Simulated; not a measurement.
# ThCl4 (I4_1/amd): V_Cl, q = 0, part 2 of 2

How does the lattice of ThCl4 (I4_1/amd) respond to V_Cl at charge 0, and which states lie at the filling edge? The model is a cell of 40 host atoms with 1 Cl taken out.

Plane-wave PAW DFT, PBEsol and r2SCAN; relaxation and single points of a defect supercell.

So far: The starting structure; Geometry, PBEsol.

## Step 3: Single point on the relaxed structure

Level of this step: plane-wave PAW DFT, PBEsol; single point of a neutral defect supercell on the structure relaxed with PBEsol.

Defect states can disperse in a cell of this size, so the energy is taken again at a 2×2×2 shifted mesh, on the relaxed structure. This run also reports how far each state near the gap is spread, and the spin density at the nuclei.

The sampling is now a 2×2×2 shifted mesh.

q0_M1.point/input.yaml

```yaml
crystal:
  checkpoint: "../q0_M1.relax.run"
  host: checkpoint
basis:
  ecutwfc: 420
  xc_grid: 2
hamiltonian:
  xc: pbesol
kpoints:
  mp_grid: { grid: [2, 2, 2], shift: [0.5, 0.5, 0.5] }
magnetization:
  spin_polarized: true
  initial_magnetization: 1
  spin_locking: { lock_magnetization: hard }
scf:
  occupations: { method: fermi_dirac, width: 0.01 }
  max_iter: 60
output:
  forces: true
  eigenvalues: true
  charged_corrections:
    epsilon: [4.06, 4.06, 3.65]
    static_epsilon: [11.69, 11.69, 6.61]
    defect_position: [0.620679, 0.30619, 0.69381]
  eigenstates: { localisation: true }
  populations: true
  efg: {}
checkpoint:
  read: "../q0_M1.relax.run"
  write: "../q0_M1.point.run"
  compress: false
  write_wavefunctions: false
  write_every: 100000
```

The run is started by

```console
> dft run input.yaml --threads 4 --pin off --max-ram 7536MiB --backend cpu --events-out ev --progress --plain --runs-dir out
```

Numbers of over 12 decimals in the logs are rounded to 6 here.

Output:

```text
[...]
crystal.checkpoint: the structure is that of <dir>, a `relax` run, at its step 6: its result, under pbesol at a charge of 0 e; 39 atoms read, 0 with a starting moment; crystal.structure_sha256 for this input is
Th: projections on atomic orbitals take those of the free atom [Xe 4f14 5d10] 5f0 6s2 6p6 6d2 7s2, of charge +0.00 (hamiltonian.pseudopotentials.projection_atoms); [...]
Th: output.efg is read without spin–orbit coupling, which moves field gradients at and beside such atoms by some per cent and up to a factor of two; PAW files take it under magnetization.noncollinear and magnetization.spin_orbit
[...]
Crystal: 39 atoms, lattice volume = 1070.020 Å³
Basis set: ecut = 420 eV, 20853 PW (Γ), exchange–correlation on 160×160×160 points (8 copies of the dense FFT grid, shifted against one another)
Bands: 196, of which v1, the nominal top of the filled ones, is band 157 counted from 1 (156 counted from 0)
Symmetry: 1 space group operations
[...]
k-points: 4 of 8 (time reversal used)
[...]
Stability of the state it starts from, as read at its close in the collinear treatment: not read negative (Ritz values of 1 − χ₀K, real part plus size of imaginary part, from 0.98 to 1.0, by its mixing steps under no symmetry); [...]
Starting moments: Σ|m| = 1 μB on 39 of 39 sites; this step starts from the density that it was given
[...]
iter 1 solved again at ethr=3.43e-6 eV; its pass at ethr=3.10e-3 eV (dr2=1.07e-2 eV) is discarded
[...]
SCF iter   8: F=-137416.806104 eV  HF=-137416.806104 eV  |F-HF|=1.20e-8  |Δ(HF+E_count)|=   1.08e-7  Δρ=5.52e-7 (↑5.52e-7 ↓4.29e-7)  dr2=2.21e-8  dr2_m=2.80e-10  M=1.000 μB ∫|m|=1.080 μB  ethr=3.19e-11  ⟨swp⟩=8.5  Hψ=4883  notcnv=0
SCF 1 converged in 8 iterations: F = -137416.806104 eV  dr2 = 2.21e-8
[...]
SCF converged after 8 iterations
[...]
Magnetization: 1.0000 μB (157.0000 up, 156.0000 down)
Absolute magnetization: 1.0782 μB (∫|ρ↑−ρ↓|, with the PAW one-centre terms)
[...]
Per-site moments (μB) at R_I (Å): [(0.015600, 1.117175), (0.023835, 1.110294), (0.015749, 1.117332), [... 36 left out ...]
Free energy (F): -137416.806104 eV
[...]
Internal energy: -137416.806096 eV  (E = F + TS)
E sigma→0 (E₀):  -137416.806100 eV
Entropy (-TS):   -0.000008 eV (-0.000 meV/atom)
Fermi energy:    7.686995 (↑ 7.688123, ↓ 5.819210) eV
[...]
--- Forces (eV/Å), atoms counted from 1 ---
  atom   1  Th     0.01593465    -0.01894655    -0.00805575
  atom   2  Th     0.00217643     0.02856266     0.01140263
  [... 1 atom left out ...]
  atom   4  Th    -0.00077662     0.01958817     0.02329850
  [... 2 atoms left out ...]
  atom   7  Th    -0.00295884    -0.05668648     0.00166513
  [... 4 atoms left out ...]
  atom  12  Cl    -0.00339660     0.01532078     0.01800669
  [... 2 atoms left out ...]
  atom  15  Cl     0.00058354    -0.00439117     0.00360863
  [... 2 atoms left out ...]
  atom  18  Cl    -0.00759554     0.00017428    -0.02354404
  [... 4 atoms left out ...]
  atom  23  Cl    -0.00022568    -0.00102453    -0.00287232
  [... 5 atoms left out ...]
  atom  29  Cl     0.00736657     0.00001477    -0.02557867
  [... 5 atoms left out ...]
  atom  35  Cl     0.00080151     0.00457501     0.00084618
  [... 1 atom left out ...]
  atom  37  Cl     0.00462495     0.01513478     0.01955907
  atom  38  Cl    -0.00315801    -0.00566286     0.00142495
  [... 1 atom left out ...]
  max |Σ_I F_I| component: 7.19e-5 eV/Å
--- PAW observables at the nuclei: V_zz in 10²¹ V/m², potentials from the cell's mean, atoms counted from 1 ---
  [... 6 lines on atoms farther from the defect left out ...]
  atom   4  Th V_zz =   +19.949166   η = 0.0643   by run symmetry: allowed
            electrostatic potential = -20409.043550 V   contact ρ = 31035243.138888 e/Å³   contact ρ_s (e/Å³): all electrons +1.072995, valence +2.291104
  [... 4 lines on atoms farther from the defect left out ...]
  atom   7  Th V_zz =   +23.641355   η = 0.2731   by run symmetry: allowed
[...]
atom  12  Cl V_zz =    +5.084541   η = 0.1489   by run symmetry: allowed
[...]
atom  15  Cl V_zz =    +5.411007   η = 0.3550   by run symmetry: allowed
[...]
atom  18  Cl V_zz =    +5.299773   η = 0.2762   by run symmetry: allowed
[...]
atom  23  Cl V_zz =    +5.705147   η = 0.3015   by run symmetry: allowed
[...]
atom  29  Cl V_zz =    +5.301828   η = 0.2776   by run symmetry: allowed
[...]
atom  35  Cl V_zz =    +5.611313   η = 0.4404   by run symmetry: allowed
[...]
atom  37  Cl V_zz =    +5.085395   η = 0.1470   by run symmetry: allowed
[...]
atom  38  Cl V_zz =    +5.412348   η = 0.3514   by run symmetry: allowed
[...]
--- Band table (eV; the first three rows and the last of 8) ---
[...]
[... further k-points left out ...]
--- Löwdin populations: 39 sites ---
  site symbol       q [e]    m [muB]
     0     Th     11.2329     0.0247
     1     Th     11.2258     0.0364
  [... 1 atom left out ...]
     3     Th     11.2910     0.3190
  [... 2 atoms left out ...]
     6     Th     11.2588     0.4297
  [... 4 atoms left out ...]
    11     Cl      7.1613    -0.0027
  [... 2 atoms left out ...]
    14     Cl      7.1662    -0.0020
  [... 2 atoms left out ...]
    17     Cl      7.1694    -0.0007
  [... 4 atoms left out ...]
    22     Cl      7.1339    -0.0000
  [... 5 atoms left out ...]
    28     Cl      7.1696    -0.0007
  [... 5 atoms left out ...]
    34     Cl      7.1716    -0.0007
  [... 1 atom left out ...]
    36     Cl      7.1615    -0.0027
    37     Cl      7.1660    -0.0020
  [... 1 atom left out ...]
  spilling = 0.003358 (of n_electrons = 313.000000)
```

It took 1.8 min on 4 threads of Arm Neoverse V1, shared host; peak memory 4.3 GiB; 7.1 min of CPU time.

The column dr2 measures how far the density is from self-consistency, as an energy; F and HF (Harris–Foulkes) agree once it is small.

Under PBEsol at a 2×2×2 shifted mesh the largest force component on this structure is 0.06 eV/Å.

States next to the filling edge at the first k-point, on the run's own zero (eigenstates.tsv). The participation number counts the atoms that a state is spread over, of 39; bands count from 0.

| spin | band | energy (eV) | occupation | participation | largest share on | share |
| --- | --- | --- | --- | --- | --- | --- |
| down | 150 | 3.527 | 1.00 | 25.7 | Cl32 | 0.08 |
| down | 151 | 3.575 | 1.00 | 24.9 | Cl26 | 0.09 |
| down | 152 | 3.592 | 1.00 | 26.3 | Cl19 | 0.07 |
| down | 153 | 3.606 | 1.00 | 20.9 | Cl11 | 0.12 |
| down | 154 | 3.635 | 1.00 | 25.8 | Cl10 | 0.08 |
| down | 155 | 3.848 | 1.00 | 27.2 | Cl21 | 0.07 |
| down | 156 | 7.821 | 0.00 | 7.4 | Th5 | 0.24 |
| down | 157 | 7.824 | 0.00 | 8.4 | Th5 | 0.21 |
| down | 158 | 7.835 | 0.00 | 8.1 | Th5 | 0.23 |
| down | 159 | 7.840 | 0.00 | 7.6 | Th5 | 0.26 |
| down | 160 | 7.847 | 0.00 | 7.8 | Th5 | 0.24 |
| up | 151 | 3.572 | 1.00 | 24.4 | Cl26 | 0.09 |
| up | 152 | 3.590 | 1.00 | 26.7 | Cl19 | 0.06 |
| up | 153 | 3.605 | 1.00 | 20.4 | Cl11 | 0.12 |
| up | 154 | 3.634 | 1.00 | 25.7 | Cl10 | 0.08 |
| up | 155 | 3.845 | 1.00 | 27.2 | Cl21 | 0.07 |
| up | 156 | 7.578 | 1.00 | 5.9 | Th7 | 0.33 |
| up | 157 | 7.805 | 0.00 | 8.0 | Th5 | 0.23 |
| up | 158 | 7.808 | 0.00 | 9.2 | Th5 | 0.18 |
| up | 159 | 7.820 | 0.00 | 8.3 | Th5 | 0.21 |
| up | 160 | 7.823 | 0.00 | 8.0 | Th5 | 0.24 |
| up | 161 | 7.835 | 0.00 | 7.2 | Th5 | 0.29 |

Under PBEsol at the first k-point of a 2×2×2 shifted mesh, the highest filled state is spin up, spread over 6 of 39 atoms, and the lowest empty one, 0.23 eV above it, is spin up, spread over 8 of 39 atoms.

Valence electrons by atom (Löwdin), nearest atoms first, with the excess over far atoms of the same element, which can also hold differences between inequivalent host sites (the log counts sites from 0):

| atom | distance from the centre (Å) | electrons | excess |
| --- | --- | --- | --- |
| Th7 | 2.74 | 11.259 | 0.031 |
| Cl23 | 2.93 | 7.134 | -0.027 |
| Cl35 | 3.03 | 7.172 | 0.010 |
| Th4 | 3.08 | 11.291 | 0.064 |
| Cl29 | 3.36 | 7.170 | 0.008 |
| Cl18 | 3.37 | 7.169 | 0.008 |
| Cl12 | 3.40 | 7.161 | 0.000 |
| Cl37 | 3.41 | 7.161 | 0.000 |

The largest moments in the atoms' spheres: Th7 0.18, Th4 0.11, Th8 0.03, Th6 0.03, Th5 0.03, Th2 0.02 μB.

Contact couplings A = (2/3) μ0 ge μB gN μN ρs / (2S h), for each element's most abundant magnetic isotope:

| atom | isotope | distance from the centre (Å) | contact spin density (e/Å³) | A (MHz) |
| --- | --- | --- | --- | --- |
| Th7 | 229Th | 2.74 | 2.90 | 61.9 |
| Th4 | 229Th | 3.08 | 1.07 | 22.9 |
| Th5 | 229Th | 5.79 | 0.526 | 11.2 |
| Cl33 | 35Cl | 5.31 | 0.0699 | 4.5 |
| Th6 | 229Th | 5.50 | 0.160 | 3.4 |
| Th8 | 229Th | 5.51 | 0.159 | 3.4 |
| Cl23 | 35Cl | 2.93 | -0.0512 | -3.3 |
| Cl31 | 35Cl | 5.44 | 0.0375 | 2.4 |
| Cl16 | 35Cl | 5.44 | 0.0372 | 2.4 |
| Cl26 | 35Cl | 5.17 | 0.0372 | 2.4 |

## Step 4: Levels and charges at this geometry, r2SCAN

r2SCAN on the same structure is run to see how far the result rests on the functional, though not on the errors that semilocal functionals share; the sampling changes too, to the zone centre alone, so differences hold both changes. This run also reports how far each state near the gap is spread, and the spin density at the nuclei.

The sampling is now the zone centre alone.

q0_M1.r2scan/input.yaml, as its differences from q0_M1.point/input.yaml of step 3:

```diff
@@ -4,8 +4,8 @@
 basis:
-  ecutwfc: 420
+  ecutwfc: 500
   xc_grid: 2
 hamiltonian:
-  xc: pbesol
+  xc: r2scan
 kpoints:
-  mp_grid: { grid: [2, 2, 2], shift: [0.5, 0.5, 0.5] }
+  mp_grid: { grid: [1, 1, 1] }
 magnetization:
@@ -28,4 +28,3 @@
 checkpoint:
-  read: "../q0_M1.relax.run"
-  write: "../q0_M1.point.run"
+  write: "../q0_M1.r2scan.run"
   compress: false
```

Output:

```text
[...]
Warning: This run holds its total moment fixed (magnetization.spin_locking.lock_magnetization: hard) and mixes its density by anderson or broyden (scf.mixing.algorithm, typed or taken by auto). [...]
[...]
Crystal: 39 atoms, lattice volume = 1070.020 Å³
Basis set: ecut = 500 eV, 27159 PW (Γ), exchange–correlation on 180×180×180 points (8 copies of the dense FFT grid, shifted against one another)
Bands: 196, of which v1, the nominal top of the filled ones, is band 157 counted from 1 (156 counted from 0)
Symmetry: 1 space group operations
[...]
k-points: 1
[...]
Starting moments: Σ|m| = 1 μB on 1 of 39 sites
[...]
SCF iter   1: F=—  HF=-139645.054381 eV  |F-HF|=—  |Δ(HF+E_count)|=         —  Δρ=2.19e-2 (↑2.19e-2 ↓2.06e-2)  dr2=5.69e1  dr2_τ=2.41e-1  dr2_m=9.08e-2  M=1.000 μB ∫|m|=1.226 μB  β_m=1.00  ethr=3.10e-3  ⟨swp⟩=6.0  Hψ=1448  notcnv=0
[...]
atom  37  Cl V_zz =    +4.862491   η = 0.2330   by run symmetry: allowed
[...]
atom  38  Cl V_zz =    +5.283454   η = 0.3113   by run symmetry: allowed
[...]
--- Band table (eV) ---
[...]
--- Löwdin populations: 39 sites ---
  site symbol       q [e]    m [muB]
     0     Th     11.0625     0.0117
     1     Th     11.0557     0.0229
  [... 1 atom left out ...]
     3     Th     11.1440     0.3507
  [... 2 atoms left out ...]
     6     Th     11.1277     0.4937
  [... 4 atoms left out ...]
    11     Cl      7.2046    -0.0019
  [... 2 atoms left out ...]
    14     Cl      7.2103    -0.0020
  [... 2 atoms left out ...]
    17     Cl      7.2100    -0.0003
  [... 4 atoms left out ...]
    22     Cl      7.1784    -0.0016
  [... 5 atoms left out ...]
    28     Cl      7.2103    -0.0003
  [... 5 atoms left out ...]
    34     Cl      7.2142    -0.0013
  [... 1 atom left out ...]
    36     Cl      7.2048    -0.0019
    37     Cl      7.2100    -0.0020
  [... 1 atom left out ...]
  spilling = 0.003301 (of n_electrons = 313.000000)
[key lines of the parts left out:]
SCF converged after 19 iterations
Magnetization: 1.0000 μB (157.0000 up, 156.0000 down)
Free energy (F): -139641.541170 eV
Fermi energy:    7.798512 (↑ 7.799878, ↓ 5.836456) eV
```

The job ended after 74 s (4 threads; peak memory 2.6 GiB; 4.7 min of CPU time).

Under r2SCAN at the zone centre alone the largest force component on this structure is 0.37 eV/Å, so it isn't at rest in these settings.

Under r2SCAN at the zone centre alone, the highest filled state is spin up, spread over 5 of 39 atoms, and the lowest empty one, 0.43 eV above it, is spin up, spread over 7 of 39 atoms.

The largest moments in the atoms' spheres: Th7 0.21, Th4 0.13, Cl23 0.02, Th2 0.01, Th8 0.01, Th6 0.01 μB.

Isotropic hyperfine couplings from the contact spin densities (Fermi contact term with core polarisation, no dipolar part), the largest:

| atom | isotope | distance from the centre (Å) | contact spin density (e/Å³) | A (MHz) |
| --- | --- | --- | --- | --- |
| Th7 | 229Th | 2.74 | 4.89 | 104.4 |
| Th4 | 229Th | 3.08 | 1.18 | 25.2 |
| Th5 | 229Th | 5.79 | 0.767 | 16.4 |
| Cl33 | 35Cl | 5.31 | 0.0757 | 4.9 |
| Th6 | 229Th | 5.50 | 0.225 | 4.8 |

From the caveats of place-levels on the PBEsol run of this state at a 2×2×2 shifted mesh, each cut to its opening words:

- charge 0 (1 μB): the far atoms show a dipole or second moment of the defect's charge, for which the correction takes or leaves out 0.165 eV: further moments aren't read, and [...]
- charge 0 (1 μB): its displacements don't fall off away from the defect: farther atoms stand 0.09 Å off the host's places

## Step 5: Summary of results

```json
{"charge": "0", "total moment": "1.00 μB, locked in the input", "energy gained in the first finished relaxation of this state as set up": "0.80 eV, from the randomly displaced start", "largest displacement from the ideal sites (PBEsol)": "0.26 Å", "atoms nearest to the centre (PBEsol)": "Th 2.74, Cl 2.93, Cl 3.03, Th 3.08, Cl 3.36, Cl 3.37, Cl 3.40, Cl 3.41 Å", "highest filled state at the first k-point (PBEsol, 2×2×2 shifted mesh)": "spin up, spread over 6 of 39 atoms", "lowest empty state at the first k-point (PBEsol, 2×2×2 shifted mesh)": "0.23 eV above it, spin up, spread over 8 of 39 atoms", "largest contact hyperfine coupling (PBEsol, 2×2×2 shifted mesh)": "62 MHz (229Th, Th7)", "highest filled state at the first k-point (r2SCAN, zone centre alone)": "spin up, spread over 5 of 39 atoms", "lowest empty state at the first k-point (r2SCAN, zone centre alone)": "0.43 eV above it, spin up, spread over 7 of 39 atoms"}
```

What this shows: At charge 0 the cell relaxes by 0.80 eV from its start (a figure that depends in part on that start) in its first finished relaxation; after the last one (PBEsol) atoms stand up to 0.26 Å from the ideal sites; at the first k-point (PBEsol, 2×2×2 shifted mesh) the highest filled state is spread over 6 of 39 atoms and the lowest empty one lies 0.23 eV above it. place-levels (PBEsol) holds charge 0 at 1 μB, and puts (+1/0) at 3.61 eV and (0/−1) at 3.72 eV (with band filling) above the valence top, with a gap of 3.72 eV. The energy fell by 0.800 eV from the randomly displaced start; against the sites as typed, Cl12 ends farthest off, by 0.26 Å, once the mean shift is taken out. Keep in mind (PBEsol results): PBEsol makes the gap too small and tends to spread out bound carriers; spin–orbit coupling, which can matter with heavy atoms, is left out.

[Logs are printed without paths, hosts, clocks, repeated set-up lines and the standing remarks that a program may print on its own settings, such as how far it seeks lower states.]

[Hosts, paths, dates, database ids (printed as entryN), source tags and the programs' standing remarks are cut or masked in the printed files.]

[A defect's name tells the site on which it was built; relaxed atoms can leave that site.]

[For some hosts the program warned that the k-mesh of the response run may be too coarse for force constants and the static dielectric constant; such warnings are not shown here.]
